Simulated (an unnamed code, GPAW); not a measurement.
# TiSeO (model structure): what the settings do to the optical spectrum

How far do the settings move the optical read-outs of TiSeO (model structure)? The structure is a model built here, which may or may not match a known phase. The cell is first relaxed with the unnamed code.

Main program and level: GPAW 26.7.0; DFT, RPBE, plane-wave PAW (GPAW data sets), scalar-relativistic, RPA, optical limit.

Most raw output is cut from this account.

### 1. The starting structure

The cell holds 3 atoms: 1 Se, 1 Ti and 1 O. Cell: a = 3.170 Å, b = 3.170 Å, c = 29.108 Å, α = 90.0°, β = 90.0°, γ = 120.0°. All S replaced by O in a single layer of TiSeS. Vacuum lies along c. The height across the vacuum is the one that the program set for its solve, not the one typed.

### 2. Relaxation

The structure was built or cut out here, so it is relaxed before any spectrum is computed.

This step: DFT, RPBE, plane-wave PAW, default files, scalar-relativistic, relaxation (unnamed code).

File input.yaml:

```yaml
crystal:
  lattice:
    - [3.1702466686, -2.9e-09, 0.0]
    - [-1.5851233318, 2.7455141527, 0.0]
    - [0.0, 0.0, 18.92030911]
  atoms:
    - { symbol: Se, position: [0.6666666667, 0.3333333333, 0.57013807] }
    - { symbol: Ti, position: [0.0, 0.0, 0.49375367] }
    - { symbol: O, position: [0.3333333333, 0.6666666667, 0.42986193] }
  periodic: [true, true, false]
kpoints:
  mp_grid: { grid: [8, 8, 1] }
scf:
  occupations: { method: fermi_dirac, width: 0.05 }
hamiltonian:
  xc: rpbe
output:
  forces: true
  stress: true
  write_density: true
  write_potential: true
  elf: true
  volumetric_format: npy
relax:
  f_tol: 0.02
  max_steps: 50
  cell: {}
```

Launch:

```sh
$ dft run input.yaml --threads 1 --pin off --max-ram 4096MiB --backend cpu --events-out ev --progress --plain --runs-dir out
```

Run time: 50 s. Hardware: 1 thread of Arm Neoverse V1, shared host; peak memory 0.46 GiB.

With the open boundary the program solves in a cell lengthened to 29.1 Å along the normal; volumes below are of that cell.

Relaxation path:

```csv
step,energy less that of the first step (eV),largest force component (eV/Å),volume (Å³)
1,0.0000,8.2156,253.36
2,-1.5492,1.9435,261.90
3,-1.6460,0.2643,263.35
4,-1.6501,0.1170,264.12
5,-1.6528,0.0112,267.25
6*,-1.6580,0.0109,267.25
7,-1.6579,0.0001,267.47
8*,-1.6580,0.0001,267.47
```

Relaxation steps marked * repeat the geometry before them on a plane-wave basis chosen anew for their cell, so energy and pressure can jump there.

Forces are held to the 6 operations that the run works with; a distortion that breaks them can't arise in this run.

```csv
cell as run,before,after,change
a (Å),3.170,3.257,+2.7 %
b (Å),3.170,3.257,+2.7 %
```

The atoms that moved most (Å, along periodic axes as changes of fractional coordinates times the final cell, across vacuum about the mean position):

```csv
atom,dx,dy,dz,length
Ti2,0.000,0.000,-0.264,0.264
O3,0.000,0.000,0.204,0.204
Se1,0.000,0.000,0.060,0.060
```

Final coordinates:

```cif
data_structure
_symmetry_space_group_name_H-M 'P 1'
_symmetry_Int_Tables_number 1
_cell_length_a 3.2574
_cell_length_b 3.2574
_cell_length_c 29.1081
_cell_angle_alpha 90.000
_cell_angle_beta 90.000
_cell_angle_gamma 120.000
_cell_volume 267.47
loop_
_atom_site_label
_atom_site_type_symbol
_atom_site_fract_x
_atom_site_fract_y
_atom_site_fract_z
_atom_site_occupancy
Se1 Se 0.66667 0.33333 0.37264 1
Ti2 Ti 0.00000 0.00000 0.31187 1
O3 O 0.33333 0.66667 0.28643 1
```

The relaxation ends with a largest force component of 8.4e-5 eV/Å.

### 3. Ground state

The self-consistent density comes first; it also tells whether there is a gap, which decides the occupations and the need for a Drude term.

This step: DFT, RPBE, plane-wave PAW (GPAW data sets), scalar-relativistic, ground state (GPAW 26.7.0).

The cell differs from the one that the last finished run ended in (c 29.108 → 18.920 Å).

File gs.py:

```python
from ase import Atoms
from ase.dft.bandgap import bandgap
from gpaw import GPAW, PW, FermiDirac

atoms = Atoms(['Se', 'Ti', 'O'],
              cell=[[3.257354977358, -0.000000003001, 0.000000000000],
                    [-1.628677486080, 2.820952161037, 0.000000000000],
                    [0.000000000000, 0.000000000000, 18.920309110000]],
              scaled_positions=[[0.666666666667, 0.333333333333, 0.566315804900],
                                [0.000000000000, 1.000000000000, 0.472825428700],
                                [0.333333333333, 0.666666666667, 0.433684195100]],
              pbc=[True, True, False])
atoms.calc = GPAW(mode=PW(500), xc='RPBE', kpts={'size': (8, 8, 1), 'gamma': True},
                  occupations=FermiDirac(0.05), maxiter=150, txt='gs.txt')
print('energy (eV)', atoms.get_potential_energy())
print('Fermi level (eV)', atoms.calc.get_fermi_level())
print('valence electrons', atoms.calc.get_number_of_electrons())
print('gap (eV)', bandgap(atoms.calc, output=None)[0])
print('direct gap (eV)', bandgap(atoms.calc, direct=True, output=None)[0])
atoms.calc.write('gs.gpw')
```

Launch:

```sh
$ OMP_NUM_THREADS=1 python gs.py
```

This run has no spin polarisation, although Ti can carry a moment.

This step gave:

```
energy                 : -19.74 eV
Fermi energy           : -0.9844 eV
gap on the k-mesh      : 0.1883 eV
direct gap on the mesh : 0.5078 eV
electrons              : 24
```

There is a gap, 0.19 eV on this mesh (points off the mesh can give less), so no carriers' term is needed.

### 4. Bands for the response

At the fixed density, many empty bands are solved on the mesh of the response, since the spectrum sums over them.

This step: DFT, RPBE, plane-wave PAW (GPAW data sets), scalar-relativistic, bands at fixed density (GPAW 26.7.0).

File nscf.py:

```python
from ase.dft.bandgap import bandgap
from gpaw import GPAW, FermiDirac

calc = GPAW('gs.gpw').fixed_density(kpts={'size': (24, 24, 1), 'gamma': True}, nbands=51, convergence={'bands': 45},
                                    occupations=FermiDirac(0.001), txt='nscf.txt')
print('gap (eV)', bandgap(calc, output=None)[0])
print('direct gap (eV)', bandgap(calc, direct=True, output=None)[0])
print('top band over the Fermi level (eV)', min(calc.get_eigenvalues(kpt=k)[44] for k in range(len(calc.get_ibz_k_points()))) - calc.get_fermi_level())
calc.write('full.gpw', mode='all')
```

Launch:

```sh
$ OMP_NUM_THREADS=1 python nscf.py
```

### 5. Dielectric function, RPA

Transitions between filled and empty bands, summed over the zone, give the optical response, so mesh, band count and broadening shape it.

The induced potential is part of this response.

This step: DFT, RPBE, plane-wave PAW (GPAW data sets), scalar-relativistic, RPA, optical limit (GPAW 26.7.0).

File df.py:

```python
from gpaw.response.df import DielectricFunction

df = DielectricFunction('full.gpw', frequencies={'type': 'nonlinear', 'domega0': 0.03, 'omega2': 8},
                        ecut=80,
                        eta=0.2,
                        nbands=45,
                        truncation='2D',
                        txt='df.txt')
for direction in ['x', 'z']:
    df.get_polarizability(xc='RPA', direction=direction, filename=f'df_{direction}.csv')
```

Launch:

```sh
$ OMP_NUM_THREADS=1 python df.py
```

Read-outs, printed or worked out from the files:

```
static polarisability along x : 13.18 Å
strongest absorbance peak     : 5.158 eV
peak absorbance               : 10.40 %
```

Values under the direct gap are tails of Lorentzian lines. Table of absorbance of the free sheet, E ∥ x by photon energy; read off at these points:

```csv
photon energy (eV),"absorbance of the free sheet, E ∥ x (%)"
0.00,0
0.50,2.34
1.00,5.32
1.50,5.25
2.00,5.66
2.50,6.38
2.70,6.75
3.00,5.55
3.50,4.51
4.00,4.76
4.50,7.09
5.00,10.3
5.17,10.4
5.50,10.1
6.00,8.21
6.50,7.39
7.00,4.17
7.50,5.22
8.00,7.39
8.50,7.92
8.70,8.59
9.00,8.17
9.50,8.12
10.00,7.90
10.50,6.12
11.00,5.94
11.50,6.18
12.00,5.47
12.50,5.20
13.00,5.01
13.50,4.79
14.00,4.87
14.50,4.55
15.00,4.39
15.50,4.70
16.00,4.52
16.50,4.65
17.00,4.30
17.50,4.01
```

The most distinct maxima of the absorbance of the free sheet, E ∥ x lie at 2.70, 5.17 and 8.70 eV, the highest at 5.17 eV. 

### 6. Tetrahedron sum

Another way to do the sum over the zone.

df.py: that of step 5 with these lines changed.

```diff
@@ -7,4 +7,5 @@
                         truncation='2D',
+                        integrationmode='tetrahedron integration',
                         txt='df.txt')
-for direction in ['x', 'z']:
+for direction in ['x']:
     df.get_polarizability(xc='RPA', direction=direction, filename=f'df_{direction}.csv')
```

Launch:

```sh
$ OMP_NUM_THREADS=1 python df.py
```

Numbers from this step:

* static polarisability along x: 13.43 Å
* strongest absorbance peak: 5.130 eV
* peak absorbance: 10.20 %

The tetrahedron sum gives smoother curves; where it departs from the point sum, at least one of the two isn't converged on this mesh.

The runs together. Absorbance of the free sheet against photon energy; read off at these points:

```csv
photon energy (eV),base run (%),tetrahedron sum (%)
0.00,0,0
0.50,2.34,2.12
1.00,5.32,5.99
1.50,5.25,5.79
2.00,5.66,6.00
2.50,6.38,6.70
2.70,6.75,7.05
3.00,5.55,5.82
3.50,4.51,4.66
4.00,4.76,4.92
4.50,7.09,7.16
5.00,10.3,10.1
5.12,10.4,10.2
5.17,10.4,10.2
5.50,10.1,10.0
6.00,8.21,7.98
6.50,7.39,7.26
7.00,4.17,4.07
7.50,5.22,4.90
8.00,7.39,7.10
8.50,7.92,7.72
8.70,8.59,8.59
8.83,8.47,8.72
9.00,8.17,8.51
9.50,8.12,8.54
10.00,7.90,8.30
10.50,6.12,6.34
11.00,5.94,6.15
11.50,6.18,6.26
12.00,5.47,5.50
12.50,5.20,5.30
13.00,5.01,5.15
13.50,4.79,4.91
14.00,4.87,4.84
14.50,4.55,4.55
15.00,4.39,4.37
15.50,4.70,4.68
16.00,4.52,4.60
16.50,4.65,4.63
17.00,4.30,4.36
17.50,4.01,4.13
```

The static polarisability goes from 13.2 to 13.4 Å and the strongest peak goes from 5.16 to 5.13 eV.

### 7. Local-field cutoff, 15 eV

The size of the dielectric matrix is changed.

File df.py:

```python
from gpaw.response.df import DielectricFunction

df = DielectricFunction('full.gpw', frequencies={'type': 'nonlinear', 'domega0': 0.03, 'omega2': 8},
                        ecut=15,
                        eta=0.2,
                        nbands=45,
                        truncation='2D',
                        txt='df.txt')
for direction in ['z']:
    df.get_polarizability(xc='RPA', direction=direction, filename=f'df_{direction}.csv')
```

Launch:

```sh
$ OMP_NUM_THREADS=1 python df.py
```

The local-field cutoff is low, so local fields may not be converged.

The Im polarisability per area has structure finer than the step of the table below, so its rows give means over 0.5 eV, whole bins alone (the curve runs from 0 to 17.7 eV). Peaks (eV: height): base run 8.83: 0.170, 14.96: 0.226; local-field cutoff, 15 eV 8.64: 0.150, 15.05: 0.203.

The runs together. The Im polarisability per area by photon energy; means over each step:

```csv
photon energy (eV),base run (Å),"local-field cutoff, 15 eV (Å)"
0.5,6.6e-4,6.2e-4
1.0,9.7e-4,9.6e-4
1.5,0.00131,0.00137
2.0,0.00186,0.00198
2.5,0.00275,0.00284
3.0,0.00422,0.00390
3.5,0.00609,0.00552
4.0,0.00750,0.00710
4.5,0.00955,0.00943
5.0,0.0118,0.0120
5.5,0.0144,0.0142
6.0,0.0263,0.0253
6.5,0.0457,0.0426
7.0,0.0427,0.0461
7.5,0.0475,0.0497
8.0,0.0625,0.0743
8.5,0.117,0.134
9.0,0.160,0.126
9.5,0.131,0.122
10.0,0.115,0.122
10.5,0.135,0.144
11.0,0.171,0.165
11.5,0.192,0.173
12.0,0.192,0.178
12.5,0.204,0.187
13.0,0.198,0.176
13.5,0.194,0.176
14.0,0.204,0.184
14.5,0.206,0.178
15.0,0.219,0.196
15.5,0.189,0.178
16.0,0.196,0.168
16.5,0.217,0.187
17.0,0.238,0.216
```

### 8. Results

```
static polarisability along x : 13.2 Å
strongest absorbance peak     : 5.16 eV
peak absorbance               : 10.4 %
```

**Reading.** The static polarisability moves in “tetrahedron sum” (+2 %). In the base run the highest peak of the absorbance is 10.4 % of normally incident light, at 5.16 eV (E ∥ x, up to 18 eV). Excitons and phonon-assisted transitions are missing; RPBE gaps are as a rule too small, which pulls the onset down and the polarisability up. The sum runs over mesh points, so small or evenly spaced maxima can still be ripples of the mesh. The curves end at 18 eV, about where the summed bands run out. GPAW gives the polarisability directly, with the Coulomb interaction cut off across the sheet. The gap is small and seen on the mesh alone; bands may touch between the points, and no carriers' term was added. In this version of GPAW the matrix elements of the optical limit are incomplete, which can lower ε − 1 by up to a tenth where first-row anions or d states rule, and shift it by more in d metals.

[Machine, clock and banner lines and Python warnings are left out of the logs.]

[Logs are printed without paths, hosts, clocks, repeated set-up lines and the standing remarks that a program may print on its own settings, such as how far it seeks lower states.]

[Hosts, paths, dates, database ids (printed as entryN), source tags and the programs' standing remarks are cut or masked in the printed files.]
